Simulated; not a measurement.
## Charge state +1 of H_i (6-fold void) in NaZnF3 (Pnma)

One charge state (+1) of a hydrogen interstitial in NaZnF3 (Pnma), run in a cell of 80 host atoms with 1 H put in.

Calculated with an electronic-structure code; plane-wave PAW DFT, PBEsol; relaxation and single points of a defect supercell at fixed charge in a uniform background.

### 1. Starting point

The cell holds 81 atoms: 16 Na, 16 Zn, 48 F and 1 H. Its edges and angles: a = 10.980 Å, b = 10.980 Å, c = 10.980 Å, α = 118.7°, β = 90.2°, γ = 121.1°. It derives from NaZnF3 (space group Pnma). Nearest the centre at fractional (0.241, 0.451, 0.559): H81 at 0.00 Å, F50 at 1.88 Å, F65 at 1.89 Å, F53 at 1.93 Å, F74 at 1.94 Å, Na14 at 1.96 Å, Zn21 at 2.03 Å, Na6 at 2.51 Å. The cell carries charge +1.

Known beforehand: the electronic dielectric constant, 2.34, and the static one, (8.15, 14.76, 7.91), computed on the host (DFPT, PBEsol).

The cell's shortest repeat is 10.8 Å.

### 2. Relaxing the atoms, PBEsol

Each atom starts 0.08 Å or so off its site in a random direction. Forces are taken at the zone centre alone. The cell holds 1 electron fewer than the neutral one, with a uniform background that keeps it neutral on the whole.

The input, qp1.relax/input.yaml:

```yaml
crystal:
  lattice:
    - [-5.59544972, 7.75393959, 5.39792223]
    - [5.59544972, -7.75393959, 5.39792223]
    - [5.59544972, 7.75393959, -5.39792223]
  atoms:
    - { symbol: Na, position: [0.38315292, 0.47914882, 0.8459959] }
    - { symbol: Na, position: [0.38315292, 0.97914882, 0.3459959] }
    - { symbol: Na, position: [0.88315292, 0.47914882, 0.3459959] }
    - { symbol: Na, position: [0.88315292, 0.97914882, 0.8459959] }
    - { symbol: Na, position: [0.38315292, 0.03715702, 0.9040041] }
    - { symbol: Na, position: [0.38315292, 0.53715702, 0.4040041] }
    - { symbol: Na, position: [0.88315292, 0.03715702, 0.4040041] }
    - { symbol: Na, position: [0.88315292, 0.53715702, 0.9040041] }
    - { symbol: Na, position: [0.11684708, 0.46284298, 0.0959959] }
    - { symbol: Na, position: [0.11684708, 0.96284298, 0.5959959] }
    - { symbol: Na, position: [0.61684708, 0.46284298, 0.5959959] }
    - { symbol: Na, position: [0.61684708, 0.96284298, 0.0959959] }
    - { symbol: Na, position: [0.11684708, 0.02085118, 0.1540041] }
    - { symbol: Na, position: [0.11684708, 0.52085118, 0.6540041] }
    - { symbol: Na, position: [0.61684708, 0.02085118, 0.6540041] }
    - { symbol: Na, position: [0.61684708, 0.52085118, 0.1540041] }
    - { symbol: Zn, position: [0.0, 0.25, 0.75] }
    - { symbol: Zn, position: [0.0, 0.75, 0.25] }
    - { symbol: Zn, position: [0.5, 0.25, 0.25] }
    - { symbol: Zn, position: [0.5, 0.75, 0.75] }
    - { symbol: Zn, position: [0.25, 0.25, 0.5] }
    - { symbol: Zn, position: [0.25, 0.75, 0.0] }
    - { symbol: Zn, position: [0.75, 0.25, 0.0] }
    - { symbol: Zn, position: [0.75, 0.75, 0.5] }
    - { symbol: Zn, position: [0.0, 0.25, 0.25] }
    - { symbol: Zn, position: [0.0, 0.75, 0.75] }
    - { symbol: Zn, position: [0.5, 0.25, 0.75] }
    - { symbol: Zn, position: [0.5, 0.75, 0.25] }
    - { symbol: Zn, position: [0.25, 0.25, 0.0] }
    - { symbol: Zn, position: [0.25, 0.75, 0.5] }
    - { symbol: Zn, position: [0.75, 0.25, 0.5] }
    - { symbol: Zn, position: [0.75, 0.75, 0.0] }
    - { symbol: F, position: [0.07070169, 0.49810265, 0.87186043] }
    - { symbol: F, position: [0.07070169, 0.99810265, 0.37186043] }
    - { symbol: F, position: [0.57070169, 0.49810265, 0.37186043] }
    - { symbol: F, position: [0.57070169, 0.99810265, 0.87186043] }
    - { symbol: F, position: [0.37624222, 0.19884127, 0.37813957] }
    - { symbol: F, position: [0.37624222, 0.69884127, 0.87813957] }
    - { symbol: F, position: [0.87624222, 0.19884127, 0.87813957] }
    - { symbol: F, position: [0.87624222, 0.69884127, 0.37813957] }
    - { symbol: F, position: [0.42929831, 0.30115873, 0.92740095] }
    - { symbol: F, position: [0.42929831, 0.80115873, 0.42740095] }
    - { symbol: F, position: [0.92929831, 0.30115873, 0.42740095] }
    - { symbol: F, position: [0.92929831, 0.80115873, 0.92740095] }
    - { symbol: F, position: [0.12375778, 0.00189735, 0.82259905] }
    - { symbol: F, position: [0.12375778, 0.50189735, 0.32259905] }
    - { symbol: F, position: [0.62375778, 0.00189735, 0.32259905] }
    - { symbol: F, position: [0.62375778, 0.50189735, 0.82259905] }
    - { symbol: F, position: [0.42929831, 0.00189735, 0.12813957] }
    - { symbol: F, position: [0.42929831, 0.50189735, 0.62813957] }
    - { symbol: F, position: [0.92929831, 0.00189735, 0.62813957] }
    - { symbol: F, position: [0.92929831, 0.50189735, 0.12813957] }
    - { symbol: F, position: [0.12375778, 0.30115873, 0.62186043] }
    - { symbol: F, position: [0.12375778, 0.80115873, 0.12186043] }
    - { symbol: F, position: [0.62375778, 0.30115873, 0.12186043] }
    - { symbol: F, position: [0.62375778, 0.80115873, 0.62186043] }
    - { symbol: F, position: [0.07070169, 0.19884127, 0.07259905] }
    - { symbol: F, position: [0.07070169, 0.69884127, 0.57259905] }
    - { symbol: F, position: [0.57070169, 0.19884127, 0.57259905] }
    - { symbol: F, position: [0.57070169, 0.69884127, 0.07259905] }
    - { symbol: F, position: [0.37624222, 0.49810265, 0.17740095] }
    - { symbol: F, position: [0.37624222, 0.99810265, 0.67740095] }
    - { symbol: F, position: [0.87624222, 0.49810265, 0.67740095] }
    - { symbol: F, position: [0.87624222, 0.99810265, 0.17740095] }
    - { symbol: F, position: [0.17799203, 0.28381462, 0.35582259] }
    - { symbol: F, position: [0.17799203, 0.78381462, 0.85582259] }
    - { symbol: F, position: [0.67799203, 0.28381462, 0.85582259] }
    - { symbol: F, position: [0.67799203, 0.78381462, 0.35582259] }
    - { symbol: F, position: [0.17799203, 0.32216944, 0.89417741] }
    - { symbol: F, position: [0.17799203, 0.82216944, 0.39417741] }
    - { symbol: F, position: [0.67799203, 0.32216944, 0.39417741] }
    - { symbol: F, position: [0.67799203, 0.82216944, 0.89417741] }
    - { symbol: F, position: [0.32200797, 0.17783056, 0.10582259] }
    - { symbol: F, position: [0.32200797, 0.67783056, 0.60582259] }
    - { symbol: F, position: [0.82200797, 0.17783056, 0.60582259] }
    - { symbol: F, position: [0.82200797, 0.67783056, 0.10582259] }
    - { symbol: F, position: [0.32200797, 0.21618538, 0.64417741] }
    - { symbol: F, position: [0.32200797, 0.71618538, 0.14417741] }
    - { symbol: F, position: [0.82200797, 0.21618538, 0.14417741] }
    - { symbol: F, position: [0.82200797, 0.71618538, 0.64417741] }
  supercell: [1, 1, 1]
  defects:
    - { interstitial: { symbol: H, position: [0.241095, 0.45083, 0.559345] } }
total_charge: 1
basis:
  ecutwfc: 420
  xc_grid: 2
hamiltonian:
  xc: pbesol
kpoints:
  mp_grid: { grid: [1, 1, 1] }
scf:
  occupations: { method: fixed }
  max_iter: 100
output:
  forces: true
  charged_corrections: { epsilon: 2.34, static_epsilon: [8.15, 14.76, 7.91] }
relax:
  f_tol: 0.02
  max_steps: 80
  random_displacement: { amplitude: 0.08, seed: 8256 }
checkpoint:
  write: "../qp1.relax.run"
  compress: false
  write_wavefunctions: true
  write_every: 100000
```

Started as:

```sh
> dft run input.yaml --threads 4 --pin off --max-ram 6594MiB --backend cpu --events-out ev --progress --plain --runs-dir out
```

Numbers of over 12 decimals in the logs are rounded to 6 here.

Log:

```text
[... repeated set-up lines and file paths are left out, and long positions are rounded to six places ...]
Engine: dft, aarch64-unknown-linux-gnu
Pseudopotentials: kind: paw
Pseudopotential: Na, paw, valence charge 9, recommended cutoff 420 eV (normal), Na.paw
Pseudopotential: Zn, paw, valence charge 12, recommended cutoff 420 eV (normal), Zn.paw
Pseudopotential: F, paw, valence charge 7, recommended cutoff 420 eV (normal), F.paw
Pseudopotential: H, paw, valence charge 1, recommended cutoff 420 eV (normal), H.paw
Functional definition: PBEsol
  exchange = pbesol_x
  correlation = pbesol_c
Crystal: 81 atoms, lattice volume = 936.794 Å³
Basis set: ecut = 420 eV, 18313 PW (Γ), exchange–correlation on 150×150×150 points (8 copies of the dense FFT grid, shifted against one another)
Bands: 417, of which v1, the nominal top of the filled ones, is band 336 counted from 1 (335 counted from 0)
Symmetry: 1 space group operations
k-points: 1
Non-local potential: Na, projectors of the file, l = 0: 3, l = 1: 2, l = 2: 1
Non-local potential: Zn, projectors of the file, l = 0: 2, l = 1: 2, l = 2: 3, l = 3: 1
Non-local potential: F, projectors of the file, l = 0: 2, l = 1: 2, l = 2: 1
Non-local potential: H, projectors of the file, l = 0: 2, l = 1: 1
PAW form: soft (Blöchl's): semilocal exchange-correlation on the pseudo side does not see the compensation charge
PAW frozen core: Na, regenerated for the run's functional, and the local potential with it (the file was generated under x = pbe(κ = 0.804, μ = 0.219515), c = pbe(β = 0.066725))
PAW frozen core: Zn, regenerated for the run's functional, and the local potential with it (the file was generated under x = pbe(κ = 0.804, μ = 0.219515), c = pbe(β = 0.066725))
PAW frozen core: F, regenerated for the run's functional, and the local potential with it (the file was generated under x = pbe(κ = 0.804, μ = 0.219515), c = pbe(β = 0.066725))
PAW one-centre angular grid: Na, 110 points (default); XC on 64 Gauss nodes
PAW one-centre angular grid: Zn, 590 points (default); XC on 64 Gauss nodes
PAW one-centre angular grid: F, 110 points (default); XC on 64 Gauss nodes
PAW one-centre angular grid: H, 110 points (default); XC on 64 Gauss nodes
Initial density: superposition of atomic densities (neutral atoms scaled as one to the charged cell's electrons: chi_scale 0, normalization atom), corrected by the library's trained network
Initial wavefunctions: pseudopotential atomic-orbital guess
Functional: x = pbesol(κ = 0.804, μ = 0.123457), c = pbesol(β = 0.046)
SCF iter   1: F=—  HF=-114611.892933 eV  |F-HF|=—  |Δ(HF+E_count)|=         —  Δρ=1.61e-2  dr2=3.27e0  ethr=1.77e-3  ⟨swp⟩=4.0  Hψ=1382  notcnv=0  defer=79
preconditioner: auto → Resta (q_TF=auto, 2.581 Å⁻¹)  ε∞=3.7  [insulator: Δε(μ)=2.655 eV  Ē_g=18.676 eV  n_scr=278 (ndim 8)  ℏωp=30.7 eV  f_vac=0.106  ε∞_Penn≈3.7]
SCF iter   2: F=—  HF=-114610.971705 eV  |F-HF|=—  |Δ(HF+E_count)|=   9.21e-1  Δρ=6.26e-3  dr2=7.89e-1  ethr=4.87e-4  ⟨swp⟩=3.0  Hψ=770  notcnv=0  defer=79
SCF iter   3: F=—  HF=-114610.727020 eV  |F-HF|=—  |Δ(HF+E_count)|=   2.45e-1  Δρ=3.35e-3  dr2=1.21e-1  ethr=1.17e-4  ⟨swp⟩=3.0  Hψ=664  notcnv=0  defer=79
SCF iter   4: F=—  HF=-114610.690500 eV  |F-HF|=—  |Δ(HF+E_count)|=   3.65e-2  Δρ=1.56e-3  dr2=1.92e-2  ethr=1.80e-5  ⟨swp⟩=2.0  Hψ=770  notcnv=0  defer=79
SCF iter   5: F=—  HF=-114610.689891 eV  |F-HF|=—  |Δ(HF+E_count)|=   6.09e-4  Δρ=1.19e-3  dr2=1.08e-2  ethr=2.86e-6  ⟨swp⟩=2.0  Hψ=662  notcnv=0  defer=79
SCF iter   6: F=—  HF=-114610.685449 eV  |F-HF|=—  |Δ(HF+E_count)|=   4.44e-3  Δρ=2.51e-4  dr2=6.52e-4  ethr=1.60e-6  ⟨swp⟩=2.0  Hψ=662  notcnv=0  defer=79
SCF iter   7: F=—  HF=-114610.686518 eV  |F-HF|=—  |Δ(HF+E_count)|=   1.07e-3  Δρ=1.55e-4  dr2=1.69e-4  ethr=9.70e-8  ⟨swp⟩=2.0  Hψ=738  notcnv=0  defer=79
SCF iter   8: F=—  HF=-114610.686530 eV  |F-HF|=—  |Δ(HF+E_count)|=   1.22e-5  Δρ=8.48e-5  dr2=7.08e-5  ethr=2.51e-8  ⟨swp⟩=2.0  Hψ=660  notcnv=0  defer=79
SCF iter   9: F=-114610.686518 eV  HF=-114610.686519 eV  |F-HF|=1.19e-6  |Δ(HF+E_count)|=   1.08e-5  Δρ=2.24e-5  dr2=3.81e-6  ethr=1.49e-9  ⟨swp⟩=2.0  Hψ=1414  notcnv=0
SCF 1 converged in 9 iterations: F = -114610.686518 eV  dr2 = 3.81e-6
  greatest PAW one-centre occupation: 0.999 electrons in one spin orbital (limit 2), on the Na atom at site 5 (counted from 0), in its partial waves of l = 0
relax step   1: F+E_penalty+E_count = -114610.68651818 eV  Δ(F+E_penalty+E_count) = +0.000e0 eV  max|allowed force component| = 1.673e0 eV/Å  Δτ_max = 0.0000 Å  (9 SCF iters, dr2 threshold 1.00e-5 eV, accepted)
[... the SCF cycles and remarks between the steps are left out from here to the last step ...]
relax step   2: F+E_penalty+E_count = -114612.79104270 eV  Δ(F+E_penalty+E_count) = -2.105e0 eV  max|allowed force component| = 1.717e0 eV/Å  Δτ_max = 0.1962 Å  (7 SCF iters, dr2 threshold 1.00e-4 eV, accepted)
relax step   3: F+E_penalty+E_count = -114614.36258383 eV  Δ(F+E_penalty+E_count) = -1.572e0 eV  max|allowed force component| = 1.846e0 eV/Å  Δτ_max = 0.1951 Å  (7 SCF iters, dr2 threshold 1.00e-4 eV, accepted)
relax step   4: F+E_penalty+E_count = -114614.81374084 eV  Δ(F+E_penalty+E_count) = -4.512e-1 eV  max|allowed force component| = 4.119e0 eV/Å  Δτ_max = 0.1954 Å  (7 SCF iters, dr2 threshold 1.00e-4 eV, accepted)
relax step   5: F+E_penalty+E_count = -114615.31456128 eV  Δ(F+E_penalty+E_count) = -5.008e-1 eV  max|allowed force component| = 1.042e0 eV/Å  Δτ_max = 0.2000 Å  (7 SCF iters, dr2 threshold 1.00e-4 eV, accepted)
relax step   6: F+E_penalty+E_count = -114615.55009789 eV  Δ(F+E_penalty+E_count) = -2.355e-1 eV  max|allowed force component| = 5.095e-1 eV/Å  Δτ_max = 0.2000 Å  (6 SCF iters, dr2 threshold 6.95e-5 eV, accepted)
relax step   7: F+E_penalty+E_count = -114615.72522586 eV  Δ(F+E_penalty+E_count) = -1.751e-1 eV  max|allowed force component| = 4.515e-1 eV/Å  Δτ_max = 0.1948 Å  (7 SCF iters, dr2 threshold 1.66e-5 eV, accepted)
relax step   8: F+E_penalty+E_count = -114615.84765814 eV  Δ(F+E_penalty+E_count) = -1.224e-1 eV  max|allowed force component| = 1.592e-1 eV/Å  Δτ_max = 0.2000 Å  (7 SCF iters, dr2 threshold 4.88e-5 eV, accepted)
relax step   9: F+E_penalty+E_count = -114615.87395697 eV  Δ(F+E_penalty+E_count) = -2.630e-2 eV  max|allowed force component| = 1.185e-1 eV/Å  Δτ_max = 0.0803 Å  (8 SCF iters, dr2 threshold 3.15e-6 eV, accepted)
relax step  10: F+E_penalty+E_count = -114615.88023158 eV  Δ(F+E_penalty+E_count) = -6.275e-3 eV  max|allowed force component| = 1.937e-2 eV/Å  Δτ_max = 0.0301 Å  (7 SCF iters, dr2 threshold 1.74e-6 eV, accepted)
iter 1 solved again at ethr=4.49e-11 eV; its pass at ethr=3.10e-3 eV (dr2=3.02e-7 eV) is discarded
SCF iter   1: F=—  HF=-114615.880231 eV  |F-HF|=—  |Δ(HF+E_count)|=         —  Δρ=5.67e-6  dr2=3.02e-7  ethr=4.49e-11  ⟨swp⟩=1.0  Hψ=1026  notcnv=0  defer=76
SCF iter   2: F=—  HF=-114615.880232 eV  |F-HF|=—  |Δ(HF+E_count)|=   1.04e-6  Δρ=2.47e-6  dr2=1.11e-7  ethr=4.49e-11  ⟨swp⟩=3.0  Hψ=677  notcnv=0  defer=76
SCF iter   3: F=-114615.880232 eV  HF=-114615.880232 eV  |F-HF|=6.74e-9  |Δ(HF+E_count)|=   3.69e-8  Δρ=1.65e-6  dr2=4.10e-8  ethr=1.49e-11  ⟨swp⟩=4.0  Hψ=1091  notcnv=0
SCF 11 converged in 3 iterations: F = -114615.880232 eV  dr2 = 4.10e-8
relax step  11: F+E_penalty+E_count = -114615.88023166 eV  Δ(F+E_penalty+E_count) = -8.129e-8 eV  max|allowed force component| = 1.948e-2 eV/Å  Δτ_max = 0.0000 Å  (3 SCF iters, accepted)
NSCF: frozen V_eff on 1 k-points
the band table was solved once a step of the walk had ended and its energy, with any forces and stress, was formed, with the checks that follow a solve (1599 applications of the Hamiltonian). They found nothing against the state; [...]
SCF converged after 3 iterations
Free energy (F): -114615.880232 eV
Harris-Foulkes:  -114615.880232 eV  (|F-HF|=6.74e-9)
Internal energy: -114615.880232 eV  (E = F + TS)
E sigma→0 (E₀):  -114615.880232 eV
Fermi energy:    3.430966 eV
--- Per-component energies (eV) ---
  E_band       = -4504.346595
  E_kinetic    = 13943.829546
  E_local      = -72696.589188  (includes V_loc(G=0)·N_el)
  E_nonlocal   = 15410.087211
  E_hartree    = 27841.453789
  E_xc         = -6537.643122
  E_vxc        = -6477.232337  (∫ρ·V_xc dr)
  E_paw        = -42151.363396  (= ΣΔE_a)
  E_vpaw       = -10367.440429  (= ΣTr[D̂ρ^β])
  E_aug_tail   = 0.091194  (compensation charges beyond the density's cutoff)
  E_ewald      = -50441.416290
  E_core_change = 15.670026  (= ΣΔE_core)
  E_smearing   = -0.000000  (= −TS)
  E_closure    = 0.000000  (closes the sum)
  E_deformation_potential = 12.637767  (in the stress; not in F)
  Σ components = -114615.880232   (vs F -114615.880232, Δ=0.00e0)
--- Forces (eV/Å), atoms counted from 1 ---
  atom   1  Na    -0.00043364    -0.00273591     0.00023748
  atom   2  Na     0.00005588     0.00098417    -0.00002182
  [... 3 atoms left out ...]
  atom   6  Na     0.00262910    -0.00029068     0.00003372
  [... 7 atoms left out ...]
  atom  14  Na    -0.00037423    -0.00078637    -0.00140460
  [... 5 atoms left out ...]
  atom  20  Zn     0.00429531    -0.00657746    -0.00034379
  atom  21  Zn     0.00105284    -0.00551686     0.00465347
  [... 21 atoms left out ...]
  atom  43  F     -0.00438279    -0.00004238     0.00076742
  [... 6 atoms left out ...]
  atom  50  F     -0.00615680    -0.00025927    -0.00818709
  [... 2 atoms left out ...]
  atom  53  F     -0.00443503     0.00015314     0.00080700
  [... 11 atoms left out ...]
  atom  65  F     -0.00221449     0.00000448    -0.00921900
  [... 8 atoms left out ...]
  atom  74  F      0.01947767    -0.00031252     0.01554542
  [... 6 atoms left out ...]
  atom  81  H     -0.01461290    -0.00143930    -0.00168274
  max |Σ_I F_I| component: 6.59e-5 eV/Å
--- Charged-cell corrections in eV (Makov–Payne, q = +1.000 e, ε = [8.150, 14.760, 7.910]) ---
  F (periodic)     = -114615.880232  (uncorrected; the corrections below are reported, never added to it)
  E_corr1          = +0.216082  (monopole, q²α_M/2ε̄L, of the cell on which ε is isotropic)
  F Makov-Payne    = -114615.664149  (F + E_corr1; no measured alignment; for a localised charge, not one spread in a band: unchecked)
  no potential alignment in this run, which stands beside a crystal: run the host's input off dft write-host-input, and read the two finished runs by dft place-levels (neither reads a slab, a wire or a sheet, whose cell leaves a vacuum)
--- Band table (eV) ---
  k-point 0: bands = ["-44.8728", "-44.6902", "-44.6497", "-44.6048", [... 409 left out ...] "16.9658", "17.0388", "17.0976", "17.1403"]
--- Relaxed structure (11 steps of the walk, 11 accepted, 0 SCFs on fresh bases) ---
  F+E_penalty+E_count = -114615.88023166 eV   max|allowed force component| = 1.948e-2 eV/Å
  atoms:
    - { symbol: Na, position: [0.386164, 0.478593, 0.854067] }
    - { symbol: Na, position: [0.381744, 0.983475, 0.342492] }
    [... 3 atoms left out ...]
    - { symbol: Na, position: [0.416185, 0.556944, 0.391693] }
    [... 7 atoms left out ...]
    - { symbol: Na, position: [0.093662, 0.508461, 0.665889] }
    [... 5 atoms left out ...]
    - { symbol: Zn, position: [0.506605, 0.746372, 0.755857] }
    - { symbol: Zn, position: [0.254882, 0.248973, 0.511491] }
    [... 21 atoms left out ...]
    - { symbol: F, position: [0.928084, 0.300675, 0.427070] }
    [... 6 atoms left out ...]
    - { symbol: F, position: [0.434401, 0.500446, 0.639933] }
    [... 2 atoms left out ...]
    - { symbol: F, position: [0.124618, 0.300620, 0.623635] }
    [... 11 atoms left out ...]
    - { symbol: F, position: [0.197519, 0.341725, 0.395346] }
    [... 8 atoms left out ...]
    - { symbol: F, position: [0.290280, 0.619102, 0.579965] }
    [... 6 atoms left out ...]
    - { symbol: H, position: [0.237672, 0.477966, 0.491489] }
```

Wall time 1.7 min (4 threads of Arm Neoverse V2, shared host); peak memory 1.5 GiB.

The steps of the relaxation:

```
step  energy less that of the first step (eV)  largest force component (eV/Å)
   1                                   0.0000                          1.6733
   2                                  -2.1045                          1.7170
   3                                  -3.6761                          1.8458
   4                                  -4.1272                          4.1186
   5                                  -4.6280                          1.0418
   6                                  -4.8636                          0.5095
   7                                  -5.0387                          0.4515
   8                                  -5.1611                          0.1592
   9                                  -5.1874                          0.1185
  10                                  -5.1937                          0.0194
  11                                  -5.1937                          0.0195
```

The atoms that moved most (Å, from the sites as typed, ahead of the random displacement, the mean shift of all atoms taken out):

```
atom      dx      dy      dz  length
 H81  -0.208  -0.762   0.500   0.934
 F65   0.437   0.010   0.210   0.485
 F74  -0.295   0.010  -0.343   0.453
 Na6  -0.142   0.009   0.357   0.384
Na14   0.128   0.010  -0.251   0.282
 F50   0.030   0.144  -0.039   0.152
Zn21   0.032   0.136  -0.036   0.144
 F46   0.030  -0.124  -0.038   0.132
```

The largest force component ends at 0.0195 eV/Å, within the tolerance of 0.02 eV/Å. The energy fell by 5.19 eV, counted from the randomly displaced start.

Neighbours of H81 at the end:

```
atom  distance (Å)
 F74         1.142
 F65         1.160
 Na6         2.228
Na14         2.495
 F50         2.535
 F46         2.537
Zn21         2.725
Zn25         2.726
 F53         2.769
 F43         2.770
```

Among the atoms that came to bonding distance: F65–H81 1.16 Å (from 1.89); F74–H81 1.14 Å (from 1.94).

(Part 1 of 3 ends here.)

[Logs are printed without paths, hosts, clocks, repeated set-up lines and the standing remarks that a program may print on its own settings, such as how far it seeks lower states.]

[Hosts, paths, dates, database ids (printed as entryN), source tags and the programs' standing remarks are cut or masked in the printed files.]

[A defect's name tells the site on which it was built; relaxed atoms can leave that site.]

[For some hosts the program warned that the k-mesh of the response run may be too coarse for force constants and the static dielectric constant; such warnings are not shown here.]
